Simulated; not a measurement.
**LaSb (Fm-3m): electron–phonon couplings under several functionals**

Aim: see how the functional changes the couplings of LaSb (Fm-3m) at the wavevectors of a 2×2×2 supercell.

Calculated with an electronic-structure code; DFT PBEsol, scalar-relativistic, plane waves, PAW, in the first sound run; inputs show where later runs differ.

## 1. The structure

It takes space group Fm-3m (No. 225, cubic). Conventional cell: a = 6.490 Å, b = 6.490 Å, c = 6.490 Å, α = 90.00°, β = 90.00°, γ = 90.00°. Nearest to La lie 6 Sb at 3.25 Å. Nearest to Sb lie 6 La at 3.25 Å. Farther neighbours are not listed.

## 2. Relaxation

The structure is brought to rest under this functional.

Contents of input.yaml:

```yaml
crystal:
  lattice:
    - [0.0, 3.245, 3.245]
    - [3.245, 0.0, 3.245]
    - [3.245, 3.245, 0.0]
  atoms:
    - { symbol: La, position: [0.0, 0.0, 0.0] }
    - { symbol: Sb, position: [0.5, 0.5, 0.5] }
kpoints:
  mp_grid: { grid: [8, 8, 8] }
hamiltonian:
  xc: pbesol
scf:
  occupations: { method: gaussian, width: 0.1 }
output:
  forces: true
  stress: true
  eigenvalues: true
  write_density: true
  write_potential: true
  elf: true
  volumetric_format: npy
relax:
  adjacent_minimum: "off"
  f_tol: 0.005
  max_steps: 80
  cell: { stress_tol: 0.05 }
```

Run with:

```sh
dft run input.yaml --threads 8 --pin off --max-ram 20480MiB --backend cpu --events-out ev --progress --plain --runs-dir out
```

Numbers of over 12 decimals in the logs are rounded to 6 here.

Log:

```text
[the first part of the log is left out]
  E_xc         = -276.106535
  E_vxc        = -244.272004  (∫ρ·V_xc dr)
  E_paw        = -9830.122169  (= ΣΔE_a)
  E_vpaw       = -562.275305  (= ΣTr[D̂ρ^β])
  E_aug_tail   = -0.000002  (compensation charges beyond the density's cutoff)
  E_ewald      = -2171.182683
  E_core_change = 0.501366  (= ΣΔE_core)
  E_smearing   = -0.001655  (= −TS)
  E_closure    = -0.000000  (closes the sum)
  Σ components = -12571.871399   (vs F -12571.871399, Δ=0.00e0)
--- Forces (eV/Å), atoms counted from 1 ---
  atom   1  La    -0.00000000     0.00000000    -0.00000000
  atom   2  Sb     0.00000000    -0.00000000    -0.00000000
  max |Σ_I F_I| component: 7.06e-29 eV/Å
--- Stress (GPa, compression-positive) ---
       -0.018492      -0.000000      -0.000000
       -0.000000      -0.018492      -0.000000
       -0.000000       0.000000      -0.018492
  P = ⅓ Tr σ = -0.0185 GPa (-0.185 kbar)
--- Band table (eV; the first three rows and the last of 29) ---
  k-point 0: bands = ["-22.7070", "-17.8915", "-17.8915", "-17.8613", "-17.8613", "-17.8613", "-6.3117", "-6.3117", "-6.3117", "0.7069", "9.9364", "9.9364", "9.9364", "10.9804", "10.9804", "10.9804", "11.6802"]
  k-point 1: bands = ["-22.7040", "-17.8918", "-17.8918", "-17.8611", "-17.8610", "-17.8610", "-6.3706", "-6.3124", "-6.3124", "0.8816", "9.1328", "9.4420", "9.4420", "11.0384", "11.1623", "11.1623", "11.8282"]
  k-point 2: bands = ["-22.6968", "-17.8926", "-17.8926", "-17.8609", "-17.8604", "-17.8604", "-6.5064", "-6.3142", "-6.3142", "1.3306", "7.8578", "8.7192", "8.7192", "11.1357", "11.5144", "11.5144", "11.9599"]
  k-point 28: bands = ["-22.6838", "-17.8921", "-17.8842", "-17.8601", "-17.8601", "-17.8579", "-6.4989", "-6.4989", "-6.4328", "1.5989", "7.9366", "8.3233", "8.3233", "11.4435", "11.4435", "11.9124", "11.9124"]
--- Relaxed structure (3 steps of the walk, 3 accepted, 1 SCFs on fresh bases) ---
  F+E_penalty+E_count = -12571.87139938 eV   max|allowed force component| = 3.622e-29 eV/Å   (the final SCF, on the basis selected at the relaxed cell)
  cell:  # Å, volume = 67.1781 Å³
    - [0, 3.226506, 3.226506]
    - [3.226506, 0, 3.226506]
    - [3.226506, 3.226506, 0.0]
  atoms:
    - { symbol: La, position: [0, 0, 0] }
    - { symbol: Sb, position: [0.5, 0.5, 0.5] }
```

It took 1.7 s on 8 threads of Arm Neoverse V2, shared host; peak memory 0.47 GiB; 11 s of CPU time.

The steps of the relaxation:

```csv
step,energy less that of the first step (eV),largest force component (eV/Å),pressure (GPa),volume (Å³)
1,0.0000,0.0000,-0.96,68.34
2,-0.0022,0.0000,0.68,66.38
3,-0.0037,0.0000,-0.02,67.18
4,-0.0036,0.0000,-0.02,67.18
```

The log counts 1 steps on a newly chosen plane-wave basis, not all of them marked here; energy and pressure can jump at such steps.

```csv
"conventional cell, symmetrised",before,after,change
a (Å),6.490,6.453,-0.6 %
b (Å),6.490,6.453,-0.6 %
c (Å),6.490,6.453,-0.6 %
volume (Å³/atom),34.17,33.59,-1.7 %
```

Final coordinates:

```xyz
2
Lattice="0.0000 3.2265 3.2265 3.2265 0.0000 3.2265 3.2265 3.2265 0.0000" Properties=species:S:1:pos:R:3 pbc="T T T"
La    0.0000    0.0000    0.0000
Sb    3.2265    3.2265    3.2265
```

This step gave:

```
pressure          : -0.01849 GPa
volume per atom   : 33.59 Å³/atom
metallic on mesh  : yes
gap on the k-mesh : 0 eV
```

Valence density in the ac plane of the conventional cell at fractional y = 0.000, with atoms of La and Sb within 0.2 Å of it. It is the smooth field of the valence electrons, not physical close to the nuclei.

Ten steps, logarithmic in the rise over the least value, from '_' (0 e/Å³) to '@' (19 e/Å³), each cell a mean:
```
======::....::++%%@@##--::....--====
====--..__..::--++**==::..____::====
--::..______..::::--::..______..::--
....__________........____________..
....____________......____________..
::....________..::::..__________..::
==--::..____..--====--::______..::--
##++--......::========--......::==##
@@##==::....--==========::....--**@@
@@##--::....--==========::....::++%%
**==::..____::========--..__..::--++
--::..______..::----::..______..::::
....____________......__________....
....____________......____________..
::..__________..::::....________..::
==--::______..::--==--::..____..--==
====--......::==####++--......::====
======::....--**@@@@##==::....--====
```
Columns run along a (6.5 Å), rows up along c (6.5 Å), edges of the conventional cell, whose origin can differ from the input's. Atoms in or near the plane, at fractional coordinates: La at (0.00, 0.00), La at (0.50, 0.50), Sb at (0.50, 0.00), Sb at (0.00, 0.50).

Electrostatic potential energy in the ac plane of the conventional cell at fractional y = 0.000, with atoms of La and Sb within 0.2 Å of it. With pseudopotentials it is smooth inside the atoms' cores, unlike the true potential.

Values in eV, 10 rows by 16 columns, each cell a mean:
```
-27 -32 -11   6   9   3 -12 -16 -16 -15  -3   8   8  -2 -25 -31
 -9  -3   5  10  12  11   6  -1  -2   3   9  12  11   8   1  -7
  8   9  11  12  12  11   9   7   7   8  11  12  12  12  10   8
 -8  -3   7  11  10   6  -5 -17 -20 -11   2   9  11   9   1  -7
-15 -16  -6   8   8  -4 -30 -27 -18 -34 -15   5   9   1 -14 -16
-16 -15  -3   8   8  -2 -25 -31 -27 -32 -11   6   9   3 -12 -16
 -2   3   9  12  11   8   1  -7  -9  -3   5  10  12  11   6  -1
  7   8  11  12  12  12  10   8   8   9  11  12  12  11   9   7
-20 -11   2   9  11   9   1  -7  -8  -3   7  11  10   6  -5 -17
-18 -34 -15   5   9   1 -14 -16 -15 -16  -6   8   8  -4 -30 -27
```
Columns run along a (6.5 Å; values clipped at the 3rd and 97th percentile), rows up along c (6.5 Å), edges of the conventional cell, whose origin can differ from the input's. Atoms in or near the plane, at fractional coordinates: La at (0.00, 0.00), La at (0.50, 0.50), Sb at (0.50, 0.00), Sb at (0.00, 0.50).

ELF in the ac plane of the conventional cell at fractional y = 0.000, with atoms of La and Sb within 0.2 Å of it. It is the smooth field of the valence electrons, not physical close to the nuclei.

Values, 10 rows by 16 columns, each cell a mean:
```
0.47 0.75 0.69 0.28 0.42 0.52 0.31 0.12 0.08 0.21 0.44 0.53 0.27 0.51 0.78 0.56
0.62 0.50 0.23 0.12 0.34 0.57 0.54 0.46 0.45 0.51 0.59 0.47 0.17 0.16 0.40 0.59
0.41 0.39 0.35 0.25 0.18 0.21 0.27 0.34 0.36 0.31 0.23 0.17 0.20 0.31 0.38 0.40
0.36 0.44 0.56 0.51 0.20 0.22 0.55 0.72 0.73 0.65 0.36 0.15 0.37 0.60 0.50 0.38
0.03 0.16 0.40 0.52 0.28 0.57 0.79 0.43 0.28 0.67 0.74 0.33 0.43 0.49 0.26 0.06
0.08 0.21 0.44 0.53 0.27 0.51 0.78 0.56 0.47 0.75 0.69 0.28 0.42 0.52 0.31 0.12
0.45 0.51 0.59 0.47 0.17 0.16 0.40 0.59 0.62 0.50 0.23 0.12 0.34 0.57 0.54 0.46
0.36 0.31 0.23 0.17 0.20 0.31 0.38 0.40 0.41 0.39 0.35 0.25 0.18 0.21 0.27 0.34
0.73 0.65 0.36 0.15 0.37 0.60 0.50 0.38 0.36 0.44 0.56 0.51 0.20 0.22 0.55 0.72
0.28 0.67 0.74 0.33 0.43 0.49 0.26 0.06 0.03 0.16 0.40 0.52 0.28 0.57 0.79 0.43
```
Columns run along a (6.5 Å), rows up along c (6.5 Å), edges of the conventional cell, whose origin can differ from the input's. Atoms in or near the plane, at fractional coordinates: La at (0.00, 0.00), La at (0.50, 0.50), Sb at (0.50, 0.00), Sb at (0.00, 0.50).

The largest force is now zero by symmetry and the largest stress component 0.018 GPa, small enough for phonons.

## 3. Couplings from displaced supercells: Gaussian smearing of 0.3 eV

Displaced supercells give the couplings at their own wavevectors under any functional, without linear response.

Contents of input.yaml:

```yaml
crystal:
  lattice:
    - [0.0, 3.226506203, 3.226506203]
    - [3.226506203, 0.0, 3.226506203]
    - [3.226506203, 3.226506203, 0.0]
  atoms:
    - { symbol: La, position: [0.0, 0.0, 0.0] }
    - { symbol: Sb, position: [0.5, 0.5, 0.5] }
kpoints:
  mp_grid: { grid: [8, 8, 8] }
hamiltonian:
  xc: pbesol
scf:
  occupations: { method: gaussian, width: 0.3 }
output:
  eigenvalues: true
phonons:
  method: fd
  supercell: [2, 2, 2]
  temperatures: { t_max: 1000, t_step: 50 }
  qpath:
    path:
      - [[0.0, 0.0, 0.0], [0.5, 0.0, 0.5], [0.625, 0.25, 0.625]]
      - [[0.375, 0.375, 0.75], [0.0, 0.0, 0.0], [0.5, 0.5, 0.5], [0.5, 0.25, 0.75], [0.5, 0.0, 0.5]]
    npoints: 10
  commensurate_couplings: { mesh: [16, 16, 16] }
```

Log:

```text
[...]
Crystal: 16 atoms, lattice volume = 537.425 Å³
Basis set: ecut = 420 eV, 10489 PW (Γ), exchange–correlation on 128×128×128 points (8 copies of the dense FFT grid, shifted against one another)
Bands: 136, of which v1, the nominal top of the filled ones, is band 104 counted from 1 (103 counted from 0)
Symmetry: 384 space group operations
k-points: 8 of 64
[...]
SCF iter   1: F=—  HF=-100575.019149 eV  |F-HF|=—  |Δ(HF+E_count)|=         —  Δρ=2.18e-8  dr2=1.37e-12  ethr=1.00e-12  ⟨swp⟩=3.0  Hψ=2755  notcnv=0
[...]
SCF iter   2: F=-100575.019149 eV  HF=-100575.019149 eV  |F-HF|=2.91e-11  |Δ(HF+E_count)|=    0.00e0  Δρ=9.12e-9  dr2=2.17e-13  ethr=1.00e-12  ⟨swp⟩=9.0  Hψ=3830  notcnv=0
SCF 1 converged in 2 iterations: F = -100575.019149 eV  dr2 = 2.17e-13
[...]
Crystal: 2 atoms, lattice volume = 67.178 Å³
Basis set: ecut = 420 eV, 1363 PW (Γ), exchange–correlation on 64×64×64 points (8 copies of the dense FFT grid, shifted against one another)
Bands: 17, of which v1, the nominal top of the filled ones, is band 13 counted from 1 (12 counted from 0)
Symmetry: 48 space group operations
k-points: 29 of 512
[...]
SCF iter   1: F=—  HF=-12571.879395 eV  |F-HF|=—  |Δ(HF+E_count)|=         —  Δρ=2.14e-3  dr2=3.11e-3  ethr=1.77e-3  ⟨swp⟩=4.6  Hψ=2073  notcnv=0
[...]
SCF iter   9: F=-12571.877394 eV  HF=-12571.877394 eV  |F-HF|=1.82e-12  |Δ(HF+E_count)|=  1.89e-10  Δρ=3.56e-8  dr2=1.24e-12  ethr=1.00e-12  ⟨swp⟩=3.0  Hψ=1333  notcnv=0
SCF 2 converged in 9 iterations: F = -12571.877394 eV  dr2 = 1.24e-12
[...]
NSCF: frozen V_eff on 145 k-points
[...]
iter 1 solved again at ethr=9.63e-7 eV; its pass at ethr=3.10e-3 eV (dr2=2.50e-4 eV) is discarded
SCF iter   1: F=—  HF=-12571.877395 eV  |F-HF|=—  |Δ(HF+E_count)|=         —  Δρ=2.38e-6  dr2=8.66e-9  ethr=9.63e-7  ⟨swp⟩=3.1  Hψ=3720  notcnv=0
eigensolver tolerance schedule: the retry pair's looser diagonalisation over-reported the residual by 28900.72 of it (diagonalisation noise at an unbounded share of the residual, at the tolerance the schedule requests for it); recorded, not acted on — ethr = c·dr2/N_el stays at c = 1.0e-1
[...]
SCF iter   2: F=—  HF=-12571.877394 eV  |F-HF|=—  |Δ(HF+E_count)|=   9.05e-7  Δρ=2.88e-6  dr2=1.53e-8  ethr=3.33e-11  ⟨swp⟩=6.4  Hψ=2310  notcnv=0
SCF iter   3: F=-12571.877394 eV  HF=-12571.877394 eV  |F-HF|=2.12e-9  |Δ(HF+E_count)|=   4.04e-9  Δρ=1.26e-6  dr2=2.57e-9  ethr=3.33e-11  ⟨swp⟩=1.0  Hψ=1225  notcnv=0
SCF 3 converged in 3 iterations: F = -12571.877394 eV  dr2 = 2.57e-9
Symmetry: 8 space group operations
k-points: 13 of 64 (time reversal used)
[...]
SCF iter   8: F=-100575.019130 eV  HF=-100575.019130 eV  |F-HF|=2.91e-11  |Δ(HF+E_count)|=  1.46e-11  Δρ=8.24e-9  dr2=4.68e-13  ethr=1.00e-12  ⟨swp⟩=6.5  Hψ=7554  notcnv=0
SCF 4 converged in 8 iterations: F = -100575.019130 eV  dr2 = 4.68e-13
[...]
SCF iter   7: F=-100575.019133 eV  HF=-100575.019133 eV  |F-HF|=0.00e0  |Δ(HF+E_count)|=    0.00e0  Δρ=2.48e-8  dr2=3.86e-12  ethr=1.00e-12  ⟨swp⟩=7.0  Hψ=8088  notcnv=0
SCF 5 converged in 7 iterations: F = -100575.019133 eV  dr2 = 3.86e-12
[...]
SCF converged after 2 iterations
Free energy (F): -100575.019149 eV
[...]
Internal energy: -100574.892938 eV  (E = F + TS)
E sigma→0 (E₀):  -100574.956044 eV
Entropy (-TS):   -0.126211 eV (-7.888 meV/atom)
Fermi energy:    9.737919 eV
[...]
--- Band table (eV; the first three rows and the last of 8) ---
  k-point 0: bands = [... 100 lower, 9.4609, 9.4609, 9.4609, 9.4609, 9.9358, 9.9358, 9.9358, 10.9810, ... 28 higher]
  k-point 1: bands = [... 100 lower, 9.1841, 9.1841, 9.4413, 9.4413, 10.0662, 10.0662, 10.0662, 11.0393, ... 28 higher]
  k-point 2: bands = [... 100 lower, 8.7185, 8.7185, 8.7185, 8.7185, 10.8058, 10.8058, 10.8058, 10.8058, ... 28 higher]
  k-point 7: bands = [... 100 lower, 8.8774, 8.8774, 8.8774, 8.8774, 10.7841, 10.7841, 10.7841, 10.7841, ... 28 higher]
--- Phonons: 2 displaced members + reference (amplitude 0.0025 Å, Σ member SCF iterations 15) ---
  symmetry images taken by strict's conditions (phonons.symmetry_images: auto; settled by the electron–phonon couplings asked for (phonons.commensurate_couplings))
  ASR residual: 2.589e-4 → 0.000e0 eV/Å²; symmetrization residual: 1.105e-4 eV/Å²
  largest component of a force at the reference: 1.6e-28 eV/Å
  ASR residual per site (eV/Å²): 9.94e-5 2.59e-4
  Γ frequencies (cm⁻¹): 0.00 0.00 0.00 127.16 127.16 127.16
  density of states and harmonic sums: on the 18×18×18 q-mesh, interpolated from the force constants of a 2×2×2 supercell (no non-analytic term)
  largest difference from the sums on the solved wave vectors: F 8.31e-2 eV, S 1.15e-4 and C_V 3.23e-5 eV/K
  zero-point energy: 0.038606 eV/cell   skipped modes (ω ≤ 0): 3   left out of the sums: 8.57e-5 of the cell's modes: C_V's classical limit lies that fraction below 3 k_B per atom; for a crystal, a wire or a layer, F and S can be off by more, and a phonons.interpolated_qmesh denser along its periods is the remedy for the sampling
--- Electron–phonon couplings at the supercell's wavevectors ---
  state of the undisplaced supercell: not shown to be the lowest; the run lists against it: phonon_interpolation_lacks_dipole_term
  width 0.196 eV: 0.1096 states/eV per spin and cell of the deck; 1.2 effective pairs of levels carry the sum of the wavevector with the fewest (too few for a mean over the Fermi surface: type a denser kpoints.mp_grid, or phonons.commensurate_couplings.mesh where the run serves it)
[...]
the sum of the mean-square elements of a wavevector's modes changes by up to 372 % from one width to the next
  largest symmetry spillage (the part of a state that a symmetry operation carries out of the states read, times the state's relative weight): 5.2e-15; largest part of a state at the Fermi level at other wavevectors: 4.1e-15; largest part that the displaced supercells' bands leave out of one (if empty, times its weight): 1.6e-6; largest element of a rigid motion over the largest of one site's: 8.6e-16
--- Electron–phonon couplings at the supercell's wavevectors, on the mesh [16, 16, 16] ---
  state of the deck's cell: not shown to be the lowest (behind its own solve no lower one is searched for)
  the Fermi level of this mesh's own levels, counted from the SCF's: 0.0124 eV
[...]
```

The job ended after 29 s (8 threads; peak memory 3.2 GiB).

The column dr2 measures how far the density is from self-consistency, as an energy; F and HF (Harris–Foulkes) agree once it is small.

This step gave:

- gap by band count: 3.55e-15 eV
- zero point energy: 0.03861 eV/cell
- share of imaginary modes in the plain interpolation between solved wavevectors: 0
- highest frequency, solved or plainly interpolated: 141.5 cm⁻¹
- Debye temperature (second moment): 199 K

At the supercell's wavevectors; few wavevectors, no converged lambda. Couplings at the supercell's wavevectors:

```csv
channel,q1,q2,q3,star,mode,omega (meV),"lambda, width 0.196 eV","lambda, width 0.393 eV","<D²> (eV/Å)², width 0.196 eV","<D²> (eV/Å)², width 0.393 eV"
1,0,0,0,1,4,15.77,0.07896,0.238,0.2219,1.047
1,0,0,0,1,5,15.77,0.07896,0.238,0.2219,1.047
1,0,0,0,1,6,15.77,0.07896,0.238,0.2219,1.047
1,0,0,0.5,4,1,12.06,2.45e-17,1.16e-6,0.07042,0.04622
1,0,0,0.5,4,2,12.06,2.45e-17,1.16e-6,0.07042,0.04622
1,0,0,0.5,4,3,13.34,3.87e-17,3.18e-6,0.1193,0.136
1,0,0,0.5,4,4,13.34,3.87e-17,3.18e-6,0.1193,0.136
1,0,0,0.5,4,5,15.48,3.77e-18,1.19e-6,0.01564,0.06869
1,0,0,0.5,4,6,17.54,1.98e-17,2.18e-6,0.1201,0.1845
1,0,0.5,0.5,3,1,7.189,0.02602,0.08505,0.05924,0.1396
1,0,0.5,0.5,3,2,7.189,0.02602,0.08505,0.05924,0.1396
1,0,0.5,0.5,3,3,9.46,0.03242,0.05969,0.1276,0.1694
1,0,0.5,0.5,3,4,15.94,0.3116,0.2076,3.518,1.69
1,0,0.5,0.5,3,5,15.94,0.3116,0.2076,3.518,1.69
1,0,0.5,0.5,3,6,17,0.003092,0.00574,0.0398,0.05328
```

At the supercell's wavevectors; few wavevectors, no converged lambda. The same on a denser k mesh:

```csv
channel,q1,q2,q3,star,mode,omega (meV),"lambda, width 0.196 eV","lambda, width 0.393 eV","<D²> (eV/Å)², width 0.196 eV","<D²> (eV/Å)², width 0.393 eV"
1,0,0,0,1,4,15.77,0.07233,0.1672,0.1739,0.7687
1,0,0,0,1,5,15.77,0.07233,0.1672,0.1739,0.7687
1,0,0,0,1,6,15.77,0.07233,0.1672,0.1739,0.7687
1,0,0,0.5,4,1,12.06,6.70e-18,1.04e-6,0.03685,0.0451
1,0,0,0.5,4,2,12.06,6.70e-18,1.04e-6,0.03685,0.0451
1,0,0,0.5,4,3,13.34,1.68e-17,2.83e-6,0.09887,0.1322
1,0,0,0.5,4,4,13.34,1.68e-17,2.83e-6,0.09887,0.1322
1,0,0,0.5,4,5,15.48,2.61e-18,1.53e-6,0.02071,0.09666
1,0,0,0.5,4,6,17.54,1.18e-17,2.77e-6,0.1369,0.2557
1,0,0.5,0.5,3,1,7.189,0.1252,0.09144,0.1296,0.1472
1,0,0.5,0.5,3,2,7.189,0.1252,0.09144,0.1296,0.1472
1,0,0.5,0.5,3,3,9.46,0.05164,0.05408,0.0924,0.1505
1,0,0.5,0.5,3,4,15.94,0.4432,0.237,2.274,1.891
1,0,0.5,0.5,3,5,15.94,0.4432,0.237,2.274,1.891
1,0,0.5,0.5,3,6,17,0.003253,0.003929,0.01903,0.03574
```

Among the solved wavevectors the lowest mode, translations apart, is 58 cm⁻¹, so these are real on this k mesh.

[end of part 1 of 2]

[Logs are printed without paths, hosts, clocks, repeated set-up lines and the standing remarks that a program may print on its own settings, such as how far it seeks lower states.]

[Hosts, paths, dates, database ids (printed as entryN), source tags and the programs' standing remarks are cut or masked in the printed files.]
